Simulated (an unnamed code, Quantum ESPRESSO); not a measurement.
# N (P6_3/mmc): what a setting does to the phonons, part 6 of 6

Wanted: convergence of the phonon frequencies of N (P6_3/mmc).

Quantum ESPRESSO 7.5; DFT LDA, scalar-relativistic, plane waves, PseudoDojo stringent norm-conserving pseudopotentials.

So far. Step 14 (The series together: tr2_ph): The modes lie up to 800.7 cm⁻¹ from the reference run of the series, and 0.05 cm⁻¹ in the run next to it. Step 26 (The series together: k divisions): The modes lie up to 63.3 cm⁻¹ from the reference run of the series, and 0.04 cm⁻¹ in the run next to it.

### Step 27. Cross-check with the unnamed code

The same cell goes through another code at the same cutoff. The potentials differ. Its k mesh is centred on Γ.

This step: DFT LDA, scalar-relativistic, plane waves, PseudoDojo norm-conserving pseudopotentials (unnamed code).

Contents of input.yaml:

```yaml
crystal:
  lattice:
    - [3.5154735651, 0.0, 0.0]
    - [-1.7577367849, 3.0444894124, 0.0]
    - [0.0, 0.0, 6.83339892]
  atoms:
    - { symbol: "N", position: [0.3333333333, 0.6666666667, 0.3303375014] }
    - { symbol: "N", position: [0.3333333333, 0.6666666667, 0.1696624986] }
    - { symbol: "N", position: [0.6666666667, 0.3333333333, 0.8303375014] }
    - { symbol: "N", position: [0.6666666667, 0.3333333333, 0.6696624986] }
kpoints:
  mp_grid: { grid: [6, 6, 4] }
hamiltonian:
  xc: lda
  pseudopotentials: { kind: nc, accuracy: standard }
scf:
  occupations: { method: fixed }
output:
  eigenvalues: true
phonons:
  method: dfpt
  dielectric: true
  rigid_motions: translations
```

The run is started by

```sh
$ dft run input.yaml --threads 4 --pin off --max-ram 8192MiB --backend cpu --events-out ev --progress --plain --runs-dir out
```

The program printed:

```text
Engine: dft, x86_64-unknown-linux-gnu
Pseudopotentials: kind: nc
Pseudopotential: N, nc, valence charge 5, recommended cutoff 1142.878222 eV (normal), N.nc.paw (PseudoDojo's, or run here from an input of PseudoDojo's; its table is named by hamiltonian.pseudopotentials.accuracy)
Functional definition: SPW92
  exchange = slater_x
  correlation = pw_c
Crystal: 4 atoms, lattice volume = 73.137 Å³
Basis set: ecut = 1142.878222 eV, 6445 PW (Γ), exchange–correlation on 80×80×160 points (8 copies of the dense FFT grid, shifted against one another)
Bands: 14, of which v1, the nominal top of the filled ones, is band 10 counted from 1 (9 counted from 0)
Symmetry: 24 space group operations
k-points: 47 of 144 (irreducible under 2 space group operations, time reversal used)
Non-local potential: N, projectors of the file, l = 0: 2, l = 1: 2
Initial density: superposition of atomic densities (chi_scale 0.1, normalization cell)
Initial wavefunctions: pseudopotential atomic-orbital guess
Functional: x = slater, c = lda
SCF iter   1: F=—  HF=-1128.579062 eV  |F-HF|=—  |Δ(HF+E_count)|=         —  Δρ=1.09e-1  dr2=4.14e0  ethr=3.10e-3  ⟨swp⟩=4.8  Hψ=3995  notcnv=0  defer=51
preconditioner: auto → none  [insulator: Δε(μ)=7.258 eV  Ē_g=13.537 eV  n_scr=10 (ndim 8)  ℏωp=19.4 eV  f_vac=0.043  ε∞_Penn≈3.1]
SCF iter   2: F=—  HF=-1126.864270 eV  |F-HF|=—  |Δ(HF+E_count)|=    1.71e0  Δρ=4.01e-2  dr2=3.17e-1  ethr=3.10e-3  ⟨swp⟩=3.0  Hψ=1821  notcnv=0  defer=59
SCF iter   3: F=—  HF=-1126.725487 eV  |F-HF|=—  |Δ(HF+E_count)|=   1.39e-1  Δρ=1.04e-2  dr2=1.80e-2  ethr=1.59e-3  ⟨swp⟩=3.0  Hψ=1194  notcnv=0  defer=88
SCF iter   4: F=—  HF=-1126.717162 eV  |F-HF|=—  |Δ(HF+E_count)|=   8.33e-3  Δρ=6.21e-4  dr2=4.69e-5  ethr=9.00e-5  ⟨swp⟩=2.7  Hψ=1320  notcnv=0  defer=90
SCF iter   5: F=—  HF=-1126.717182 eV  |F-HF|=—  |Δ(HF+E_count)|=   2.03e-5  Δρ=1.50e-4  dr2=6.49e-6  ethr=2.34e-7  ⟨swp⟩=3.2  Hψ=1400  notcnv=0  defer=90
SCF iter   6: F=—  HF=-1126.717180 eV  |F-HF|=—  |Δ(HF+E_count)|=   2.68e-6  Δρ=2.35e-5  dr2=1.50e-7  ethr=3.24e-8  ⟨swp⟩=2.4  Hψ=1131  notcnv=0  defer=6
SCF iter   7: F=—  HF=-1126.717205 eV  |F-HF|=—  |Δ(HF+E_count)|=   2.55e-5  Δρ=1.87e-6  dr2=4.24e-10  ethr=7.51e-10  ⟨swp⟩=2.5  Hψ=1113  notcnv=0
SCF iter   8: F=-1126.717205 eV  HF=-1126.717205 eV  |F-HF|=3.14e-11  |Δ(HF+E_count)|=  3.52e-11  Δρ=3.37e-7  dr2=4.94e-11  ethr=1.00e-12  ⟨swp⟩=9.2  Hψ=4447  notcnv=0
SCF 1 converged in 8 iterations: F = -1126.717205 eV  dr2 = 4.94e-11
DFPT response loops at Γ: preconditioner auto → none (the input reference at scf.mixing.eps_inf says where Resta's filter doesn't serve); β = 0.50; Broyden in place of MSR1
SCF converged after 8 iterations
Free energy (F): -1126.717205 eV
Harris-Foulkes:  -1126.717205 eV  (|F-HF|=3.14e-11)
Internal energy: -1126.717205 eV  (E = F + TS)
E sigma→0 (E₀):  -1126.717205 eV
Fermi energy:    -4.213982 eV
--- Per-component energies (eV) ---
  E_band       = -195.246138
  E_kinetic    = 740.135537
  E_local      = -1309.436273  (includes V_loc(G=0)·N_el)
  E_nonlocal   = -103.586957
  E_hartree    = 415.260946
  E_xc         = -317.806624
  E_vxc        = -352.880463  (∫ρ·V_xc dr)
  E_ewald      = -551.283835
  E_smearing   = -0.000000  (= −TS)
  E_closure    = 0.000000  (closes the sum)
  Σ components = -1126.717205   (vs F -1126.717205, Δ=0.00e0)
--- Band table (eV; the first three rows and the last of 47) ---
  k-point 0: bands = [... 6 lower, -6.1198, -5.9969, -5.9969, -4.2140, 3.5957, 3.5957, 4.1125, 4.1125]
  k-point 1: bands = [... 6 lower, -6.0153, -6.0153, -5.7588, -4.4310, 3.6679, 3.6679, 4.0330, 4.0330]
  k-point 2: bands = [... 6 lower, -6.0591, -6.0591, -5.0085, -5.0085, 3.8468, 3.8468, 3.8468, 3.8468]
  k-point 46: bands = [... 6 lower, -6.4477, -6.3211, -4.9821, -4.5724, 2.3888, 2.9877, 3.2408, 3.7854]
--- Phonons (Γ-DFPT): 2 representative perturbations + reference, on 47 of 144 k-points (Σ response iterations 6) ---
  k mesh reduced under 2 symmetry operations, with k and −k counted as one. Each operation leaves every solved perturbation unchanged. A smaller set is not considered because the run solves the response to a homogeneous field
  ASR residual: 3.298e-4 → 0.000e0 eV/Å²; symmetrization residual: 3.947e-6 eV/Å²
  ASR residual per site (eV/Å²): 3.30e-4 3.30e-4 3.30e-4 3.30e-4
  Γ frequencies (cm⁻¹): -70.73 -70.73 0.00 0.00 0.00 82.11 82.11 94.24 107.77 107.77 2363.40 2365.31
  ε∞ (high-frequency dielectric tensor):
        1.665770    -0.000000     0.000000
       -0.000000     1.665770    -0.000000
        0.000000    -0.000000     2.036061
  softest optical mode at Γ: -70.73 cm⁻¹; the repairs (sum rule, projections) moved no ω² at Γ by more than (2.71 cm⁻¹)²
  Born effective charges Z* (e; rows j = field, columns β = displacement):
    site 0:
        -0.00000   -0.00000   -0.00000
        -0.00000    0.00000   -0.00000
        -0.00000    0.00000    0.00000
    site 1:
        -0.00000    0.00000   -0.00000
         0.00000    0.00000    0.00000
         0.00000   -0.00000    0.00000
    site 2:
         0.00000    0.00000    0.00000
         0.00000    0.00000    0.00000
         0.00000   -0.00000    0.00000
    site 3:
         0.00000   -0.00000    0.00000
        -0.00000    0.00000   -0.00000
        -0.00000    0.00000    0.00000
  Z* charge neutrality: 1.768e-5 e pre-enforcement
  k-mesh period / interband length: 21.1 Å / 0.64 Å = 32.76 at k = (0.0000, -0.5000, 0.0000), direct gap 6.537 eV — 14 or more, which is no proof of convergence
  optical modes at Γ without the LO–TO term, one row a degenerate level:
      ω (cm⁻¹)  modes    IR ((D/Å)²/amu)
        -70.73      2             0.0000
         82.11      2             0.0000
         94.24      1             0.0000
        107.77      2             0.0000
       2363.40      1             0.0000
       2365.31      1             0.0000
  optical modes at Γ + LO–TO along q̂ = [1.0000, 0.0000, 0.0000]:
      ω (cm⁻¹)  modes    IR ((D/Å)²/amu)
        -70.73      2             0.0000
         82.11      2             0.0000
         94.24      1             0.0000
        107.77      2             0.0000
       2363.40      1             0.0000
       2365.31      1             0.0000
  optical modes at Γ + LO–TO along q̂ = [0.0000, 1.0000, 0.0000]:
      ω (cm⁻¹)  modes    IR ((D/Å)²/amu)
        -70.73      2             0.0000
         82.11      2             0.0000
         94.24      1             0.0000
        107.77      2             0.0000
       2363.40      1             0.0000
       2365.31      1             0.0000
  optical modes at Γ + LO–TO along q̂ = [0.0000, 0.0000, 1.0000]:
      ω (cm⁻¹)  modes    IR ((D/Å)²/amu)
        -70.73      2             0.0000
         82.11      2             0.0000
         94.24      1             0.0000
        107.77      2             0.0000
       2363.40      1             0.0000
       2365.31      1             0.0000
```

The job ended after 11 s (4 threads of AMD EPYC 9R45, shared host; peak memory 1 GiB).

Read from the output:

- sum-rule residual before enforcement: 3.30e-4 eV/Å²
- miss of the charge sum rule: 1.77e-5 e
- lowest optical zone-centre mode: -70.73 cm⁻¹

### Step 28. Side by side: QE PseudoDojo stringent and the unnamed code, PseudoDojo

Worked out from the results:

| Item | Value |
| --- | --- |
| root-mean-square difference | 0.13 cm⁻¹ |
| largest difference | 0.24 cm⁻¹ |

Frequencies side by side, by row:

```
q (reciprocal lattice)  mode  QE PseudoDojo stringent (cm⁻¹)  unnamed, PseudoDojo (cm⁻¹)
                 0 0 0     1                          -70.49                     -70.73
                 0 0 0     2                          -70.49                     -70.73
                 0 0 0     3                               0                          0
                 0 0 0     4                               0                          0
                 0 0 0     5                               0                          0
                 0 0 0     6                           82.11                      82.11
                 0 0 0     7                           82.11                      82.11
                 0 0 0     8                           94.34                      94.24
                 0 0 0     9                           107.9                      107.8
                 0 0 0    10                           107.9                      107.8
                 0 0 0    11                            2363                       2363
                 0 0 0    12                            2365                       2365
```

The two runs side by side. Further quantities:

| quantity | QE PseudoDojo stringent | unnamed code, PseudoDojo |
| --- | --- | --- |
| mean ε∞ | 1.789 | 1.789 |
| largest Born charge in size (e; the first before, the second after the charge sum rule) | 0 | 0 |
| summed IR intensity ((D/Å)²/amu) | 0 | 0 |

At the zone centre the largest difference (acoustic modes at Γ apart) is 0.01 % of the highest mode.

### Step 29. Results

```
space group after relaxation                                                             : P6_3/mmc
volume per atom                                                                          : 18.3 Å³
gap on the k-mesh                                                                        : 6.32 eV
highest optical zone-centre mode (no LO-TO term)                                         : 2365 cm⁻¹
lowest optical zone-centre mode                                                          : -70.5 cm⁻¹
mean high-frequency dielectric constant                                                  : 1.79
imaginary optical modes at the zone centre (no q mesh in this session from this program) : yes
shift between the two tightest values of tr2_ph                                          : 0.050 cm⁻¹
shift between the two tightest values of k divisions                                     : 0.040 cm⁻¹
largest difference from the unnamed code, PseudoDojo                                               : 0.24 cm⁻¹
```

**Reading.** The step to the tightest k divisions moves no mode (acoustic ones at Γ apart) by more than 0.05 cm⁻¹, and from k divisions 4 on these modes hold within 1 cm⁻¹ of the tightest run. Over the series in k divisions the highest listed mode runs from 2355.8 to 2362.4 cm⁻¹. The step to the tightest tr2_ph moves no mode (acoustic ones at Γ apart) by more than 0.05 cm⁻¹, and from tr2_ph 1e-18 on these modes hold within 1 cm⁻¹ of the tightest run. Over the series in tr2_ph the highest listed mode runs from 2335.5 to 2362.4 cm⁻¹. At the LDA level the optical modes of N (P6_3/mmc) at the zone centre run from 70i to 2365 cm⁻¹, so the structure is a saddle point, with 2 modes beyond 10i cm⁻¹ there. The lowest mode is imaginary in every run of this series. The lowest mode is imaginary in every run of this series. Of the 9 optical modes, 4 are silent and 5 are Raman active alone. QE PseudoDojo stringent and the unnamed code, PseudoDojo agree to 0.24 cm⁻¹ (0.01 % of the highest mode compared) on all solved modes but the acoustic ones at Γ. These are harmonic frequencies at zero temperature: anharmonic shifts and linewidths and thermal expansion are left out. The structure comes from a database and need not be the phase that is stable at ambient conditions.

[Host names and launcher messages were left out of these logs when they were recorded.]

[Logs are printed without paths, hosts, clocks, repeated set-up lines and the standing remarks that a program may print on its own settings, such as how far it seeks lower states.]

[Hosts, paths, dates, database ids (printed as entryN), source tags and the programs' standing remarks are cut or masked in the printed files.]
